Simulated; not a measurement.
# Optical response of a layer of TiSe2 (model structure), part 2 of 2

Aim: how much light one layer of TiSe2 (model structure) absorbs, and at which energies. The cell was made here by substitution or stacking, whether or not such a phase is known.

DFT, PBE, plane-wave PAW, default files, scalar-relativistic, independent-particle optical response without local fields.

So far: The structure; Relaxation.

## (3) Ground state and bands

First the ground state: is it a metal or has it a gap?

This step: DFT, PBE, plane-wave PAW, default files, scalar-relativistic, ground state.

The cell differs from the one that the last finished run ended in (c 29.815 → 18.100 Å).

input.yaml

```yaml
crystal:
  lattice:
    - [3.5372797696, 2.8e-09, 0.0]
    - [-1.7686398872, 3.0633741394, 0.0]
    - [0.0, 0.0, 18.1]
  atoms:
    - { symbol: Se, position: [0.6666666667, 0.3333333333, 0.5856533118] }
    - { symbol: Se, position: [0.3333333333, 0.6666666667, 0.4143466882] }
    - { symbol: Ti, position: [0.0, 0.0, 0.4999995189] }
kpoints:
  mp_grid: { grid: [7, 7, 1] }
  band_path:
    path:
      - [0.0, 0.0, 0.0]
      - [0.5, 0.0, 0.0]
      - [0.33333333, 0.33333333, 0.0]
      - [0.0, 0.0, 0.0]
    npoints: 20
scf:
  occupations: { method: fermi_dirac, width: 0.05 }
  n_extra_bands: 7
hamiltonian:
  xc: pbe
  pseudopotentials: { kind: paw }
output:
  forces: true
  stress: true
  populations: true
  write_bands: true
  write_density: true
  write_potential: true
  elf: true
  volumetric_format: npy
```

Command:

```
$ dft run input.yaml --threads 4 --pin off --max-ram 8192MiB --backend cpu --events-out ev --progress --plain --runs-dir out
```

Numbers of over 12 decimals in the logs are rounded to 6 here.

The log of the run:

```text
Warning: the atoms were moved onto the symmetric positions of the space group found under crystal.symmetry.tolerance 1.0e-5 (fractional; no operation is sought that the atoms, as they stand in a round, miss by more than twice it, and no atom is moved by as much as it), and the run uses the moved positions. Before a round's move an operation carried an atom to 1.16e-5 Å from where it should land, the largest such dist [...]
[...]
Crystal: 3 atoms, lattice volume = 196.132 Å³
Basis set: ecut = 420 eV, 3775 PW (Γ), exchange–correlation on 48×48×250 points (8 copies of the dense FFT grid, shifted against one another)
Bands: 29, of which v1, the nominal top of the filled ones, is band 22 counted from 1 (21 counted from 0)
Symmetry: 12 space group operations
[...]
k-points: 8 of 49
[...]
SCF iter   1: F=—  HF=-13441.191622 eV  |F-HF|=—  |Δ(HF+E_count)|=         —  Δρ=1.20e-3  dr2=4.66e-3  ethr=1.77e-3  ⟨swp⟩=8.2  Hψ=1121  notcnv=0
[...]
SCF iter   6: F=-13441.192632 eV  HF=-13441.192632 eV  |F-HF|=2.04e-7  |Δ(HF+E_count)|=   3.18e-7  Δρ=4.86e-6  dr2=5.07e-8  ethr=2.27e-10  ⟨swp⟩=14.2  Hψ=1729  notcnv=0
SCF 1 converged in 6 iterations: F = -13441.192632 eV  dr2 = 5.07e-8
[...]
NSCF: frozen V_eff on 61 k-points
WARN: The input density's exchange-correlation potential varies sharply where the density is thin. Do not read a vacuum level from v_tot or v_xc, or from such a field of the output density. On a cell that repeats whose density bears no net charge and no dipole along the vacuum's axis use v_es (v_loc + v_h of the components); under efield.dipole_correction with no amplitude use v_es + v_field, which holds any external [...]
SCF converged after 6 iterations
Free energy (F): -13441.192632 eV
[...]
Internal energy: -13441.184284 eV  (E = F + TS)
E sigma→0 (E₀):  -13441.188458 eV
Entropy (-TS):   -0.008348 eV (-2.783 meV/atom)
Fermi energy:    -0.411055 eV
[...]
--- Forces (eV/Å), atoms counted from 1 ---
  atom   1  Se    -0.00000000    -0.00000000    -0.00201177
  atom   2  Se     0.00000000    -0.00000000     0.00201177
  atom   3  Ti     0.00000000    -0.00000000     0.00000000
  max |Σ_I F_I| component: 1.16e-18 eV/Å
--- Stress (GPa, compression-positive) ---
       -0.001488      -0.000000       0.000000
       -0.000000      -0.001488      -0.000000
        0.000000      -0.000000      -0.005127
  P = ⅓ Tr σ = -0.0027 GPa (-0.027 kbar)
--- Band table (eV; the first three rows and the last of 8) ---
  k-point 0: bands = [... 18 lower, -2.5459, -1.7843, 0.0829, 0.0829, 0.0970, 0.0970, 0.4335, 3.0981, ... 3 higher]
  k-point 1: bands = [... 18 lower, -2.4974, -1.6041, -1.3381, -0.7849, 0.1447, 0.8428, 0.9196, 2.3140, ... 3 higher]
  k-point 2: bands = [... 18 lower, -3.4026, -2.4969, -1.5751, -1.3284, -0.1678, 1.0571, 1.1973, 2.3249, ... 3 higher]
  k-point 7: bands = [... 18 lower, -3.7036, -3.0027, -2.7370, -2.4498, 0.6837, 0.9882, 1.1303, 2.2112, ... 3 higher]
--- Löwdin populations: 3 sites ---
  site symbol       q [e]
     0     Se     16.2930
     1     Se     16.2930
     2     Ti     11.2593
  spilling = 0.003519 (of n_electrons = 44.000000)
```

The job ended after 2.4 s (4 threads of Arm Neoverse V1, shared host; peak memory 0.53 GiB; 8.8 s of CPU time).

This step gave:

```
free energy         : -13441.1926 eV
Fermi energy        : -0.4111 eV
electrons           : 44
symmetry operations : 12
gap on the path     : 0 eV
```

There are states at the Fermi level within the smearing, so the occupations stay smeared and the carriers get a Drude term.

Electronic bands along the path, in eV, zero at the Fermi level; # counts the bands kept:

```tsv
point	#3	#4	#5	#6	#7	#8	#9	#10
Γ	-2.13	-1.37	0.49	0.49	0.51	0.51	0.84	3.51
halfway	-2.66	-2.07	-1.01	-0.83	0.32	1.46	1.56	2.59
M	-2.61	-2.26	-1.84	-1.02	0.01	1.38	1.75	3.39
halfway	-2.69	-2.51	-2.16	-1.93	0.73	1.45	1.62	2.80
K	-3.87	-2.62	-2.22	-2.22	1.16	1.47	1.47	2.92
halfway	-2.93	-2.09	-1.74	-1.00	0.72	1.25	1.68	2.59
Γ	-2.13	-1.37	0.49	0.49	0.51	0.51	0.84	3.51
```

ELF in the ca plane at fractional y = 0.000, with atoms of Ti within 0.2 Å of it. It is the smooth field of the valence electrons, not physical close to the nuclei.

Values, 5 rows by 16 columns, each cell a mean:
```
0.00 0.00 0.00 0.00 0.00 0.04 0.21 0.34 0.39 0.21 0.06 0.00 0.00 0.00 0.00 0.00
0.00 0.00 0.00 0.00 0.02 0.29 0.64 0.38 0.29 0.65 0.37 0.04 0.00 0.00 0.00 0.00
0.00 0.00 0.00 0.00 0.04 0.45 0.73 0.53 0.45 0.73 0.54 0.07 0.00 0.00 0.00 0.00
0.00 0.00 0.00 0.00 0.01 0.20 0.54 0.33 0.28 0.55 0.26 0.02 0.00 0.00 0.00 0.00
0.00 0.00 0.00 0.00 0.00 0.02 0.13 0.33 0.36 0.13 0.04 0.00 0.00 0.00 0.00 0.00
```
Atoms in or near the plane, at fractional coordinates: Ti at (0.50, 0.00).

Electrostatic potential energy in the ca plane at fractional y = 0.000, with atoms of Ti within 0.2 Å of it. With pseudopotentials it is smooth inside the atoms' cores, unlike the true potential.

Values in eV, 5 rows by 16 columns, each cell a mean:
```
  5   5   5   5   5   5   2 -17 -20   1   4   5   5   5   5   5
  5   5   5   5   5   4   0  -3  -4  -1   4   5   5   5   5   5
  5   5   5   5   5   4  -4  -1   0  -4   3   5   5   5   5   5
  5   5   5   5   5   4   1  -7  -9   0   4   5   5   5   5   5
  5   5   5   5   5   5   2 -19 -22   1   5   5   5   5   5   5
```
Atoms in or near the plane, at fractional coordinates: Ti at (0.50, 0.00).

## (4) Spectrum

With the density converged, the vertical transitions are summed over the zone.

This step: DFT, PBE, plane-wave PAW, default files, scalar-relativistic, independent-particle optical response without local fields.

input.yaml, the sections that differ from step 3:

```yaml
kpoints:
  mp_grid: { grid: [10, 10, 1] }
scf:
  occupations: { method: fermi_dirac, width: 0.05 }
output:
  optics:
    e_range: [0, 15]
    de: 0.05
    sigma: 0.2
    drude_damping: 0.1
    nscf_kmesh: { grid: [24, 24, 1] }
    bands: { spectra_wanted_up_to: 15 }
# crystal, hamiltonian: as in step 3
```

The log of the run:

```text
[...]
Crystal: 3 atoms, lattice volume = 196.132 Å³
Basis set: ecut = 420 eV, 3775 PW (Γ)
Bands: 27, of which v1, the nominal top of the filled ones, is band 22 counted from 1 (21 counted from 0)
Symmetry: 12 space group operations
[...]
k-points: 14 of 100
[...]
SCF iter   1: F=—  HF=-13441.192721 eV  |F-HF|=—  |Δ(HF+E_count)|=         —  Δρ=1.35e-3  dr2=5.98e-3  ethr=1.77e-3  ⟨swp⟩=7.9  Hψ=1765  notcnv=0
[...]
SCF iter   9: F=-13441.193327 eV  HF=-13441.193327 eV  |F-HF|=1.09e-11  |Δ(HF+E_count)|=  2.49e-10  Δρ=6.01e-8  dr2=5.96e-12  ethr=1.00e-12  ⟨swp⟩=4.0  Hψ=1222  notcnv=0
SCF 1 converged in 9 iterations: F = -13441.193327 eV  dr2 = 5.96e-12
[...]
WARN: output.optics: on 11 of the rows wanted, those up to 15.000 eV, the energy-loss function is not bounded in the bands left out, and is left empty along some axis. In full: what the bands over the 72 summed would add to eps1, eps2 and the energy-loss function is held between a lower and an upper bound (7 Lanczos steps). eps1, eps2 and their loss function (loss_summed_bands) are given on every row as the summed ba [...]
SCF converged after 9 iterations
Free energy (F): -13441.193327 eV
[...]
Internal energy: -13441.186142 eV  (E = F + TS)
E sigma→0 (E₀):  -13441.189734 eV
Entropy (-TS):   -0.007185 eV (-2.395 meV/atom)
Fermi energy:    -0.418929 eV
[...]
--- Band table (eV; the first three rows and the last of 14) ---
  k-point 0: bands = [... 18 lower, -2.5441, -1.7822, 0.0819, 0.0819, 0.1018, 0.1018, 0.4343, 3.0994, ... 1 higher]
  k-point 1: bands = [... 18 lower, -2.5169, -1.4735, -0.9844, -0.5365, 0.1997, 0.6623, 0.7849, 2.5960, ... 1 higher]
  k-point 2: bands = [... 18 lower, -2.4738, -2.4201, -1.3036, -1.0597, 0.0324, 0.9990, 1.0585, 2.1214, ... 1 higher]
  k-point 13: bands = [... 18 lower, -3.8803, -3.0182, -2.6822, -2.5337, 0.7109, 1.0082, 1.1109, 2.2871, ... 1 higher]
```

It took 63 s on 4 threads; peak memory 1.9 GiB.

Numbers from this step:

| Quantity | Value |
| --- | --- |
| strongest absorbance peak | 3.618 eV |
| peak absorbance | 15.93 % |
| bands summed | 72 |
| spectra valid up to | 21.73 eV |
| program's estimate of the k-sum error in Im epsilon | 0.06 % |
| electrons in the f-sum | 19.61 |

The absorbance of the free sheet, E ∥ x or y has structure finer than the step of the table below, so its rows give means over 0.5 eV, whole bins alone (the curve runs from 0.3 to 15 eV). Peaks (eV: height): 1.20: 14.7, 3.60: 15.9, 9.55: 14.8, 11.95: 10.3.

The absorbance of the free sheet, E ∥ x or y by photon energy; means over each step:

```tsv
photon energy (eV)	absorbance of the free sheet, E ∥ x or y (%)
1.0	10.2
1.5	7.94
2.0	3.33
2.5	5.44
3.0	6.46
3.5	13.7
4.0	12.3
4.5	12.1
5.0	9.58
5.5	6.82
6.0	4.22
6.5	2.99
7.0	4.39
7.5	7.40
8.0	8.53
8.5	9.92
9.0	12.0
9.5	14.1
10.0	13.0
10.5	11.1
11.0	9.78
11.5	8.68
12.0	9.76
12.5	7.01
13.0	6.59
13.5	7.02
14.0	6.12
14.5	5.33
```

The Im polarisability per area, E ∥ x or y has structure finer than the step of the table below, so its rows give means over 0.5 eV, whole bins alone (the curve runs from 0.3 to 15 eV). Peaks (eV: height): 1.15: 23.3, 3.60: 8.32.

Table of Im polarisability per area, E ∥ x or y by photon energy; means over each step:

```tsv
photon energy (eV)	Im polarisability per area, E ∥ x or y (Å)
1.0	17.6
1.5	9.69
2.0	2.72
2.5	3.61
3.0	3.61
3.5	7.17
4.0	5.57
4.5	4.81
5.0	3.36
5.5	2.12
6.0	1.16
6.5	0.747
7.0	1.03
7.5	1.68
8.0	1.83
8.5	2.04
9.0	2.40
9.5	2.73
10.0	2.37
10.5	1.88
11.0	1.56
11.5	1.30
12.0	1.42
12.5	0.953
13.0	0.854
13.5	0.881
14.0	0.736
14.5	0.612
```

Re polarisability per area, E ∥ x or y against photon energy:

photon energy (eV), Re polarisability per area, E ∥ x or y (Å) and a bar from the least value:
```
      0.5        0.4 ############
      1.0       11.3 ##############################
      1.5       -7.1 
      2.0       -0.4 ###########
      2.5        2.0 ###############
      3.0        3.0 #################
      3.5        3.0 ################
      4.0       -1.0 ##########
      4.5       -1.2 ##########
      5.0       -2.2 ########
      5.5       -2.2 ########
      6.0       -1.2 ##########
      6.5       -0.5 ###########
      7.0        0.5 ############
      7.5        0.3 ############
      8.0        0.6 ############
      8.5        0.4 ############
      9.0        0.2 ############
      9.5       -0.3 ###########
     10.0       -0.9 ##########
     10.5       -1.3 #########
     11.0       -1.1 ##########
     11.5       -1.1 ##########
     12.0       -1.2 ##########
     12.5       -1.2 ##########
     13.0       -1.0 ##########
     13.5       -0.9 ##########
     14.0       -1.2 ##########
     14.5       -1.0 ##########
     15.0       -1.0 ##########
```

## (5) Summary of results

```
gap on the path           : 0 eV
strongest absorbance peak : 3.62 eV
peak absorbance           : 15.9 %
```

At this level (PBE, independent particles) the TiSe2 sheet is metallic or nearly so and absorbs 3.8 % of green light at normal incidence. In the base run the highest peak of the absorbance, the carriers’ rise at the lowest energies apart, is 15.9 % of normally incident light, at 3.62 eV (E ∥ x, up to 15 eV). The carriers' damping of 0.1 eV is typed, not computed; it shapes the response at the lowest energies. The run has no spin polarisation; magnetic order or correlation, untested here, could change the spectrum. In the base run the cell is 18.1 Å high, and the in-plane polarisability is (ε − 1) times that height over 4π; a run in another cell uses its own height. The Fermi-Dirac width of 0.05 eV acts as an electron temperature of 580 K in the carriers' term.

[Logs are printed without paths, hosts, clocks, repeated set-up lines and the standing remarks that a program may print on its own settings, such as how far it seeks lower states.]

[Hosts, paths, dates, database ids (printed as entryN), source tags and the programs' standing remarks are cut or masked in the printed files.]
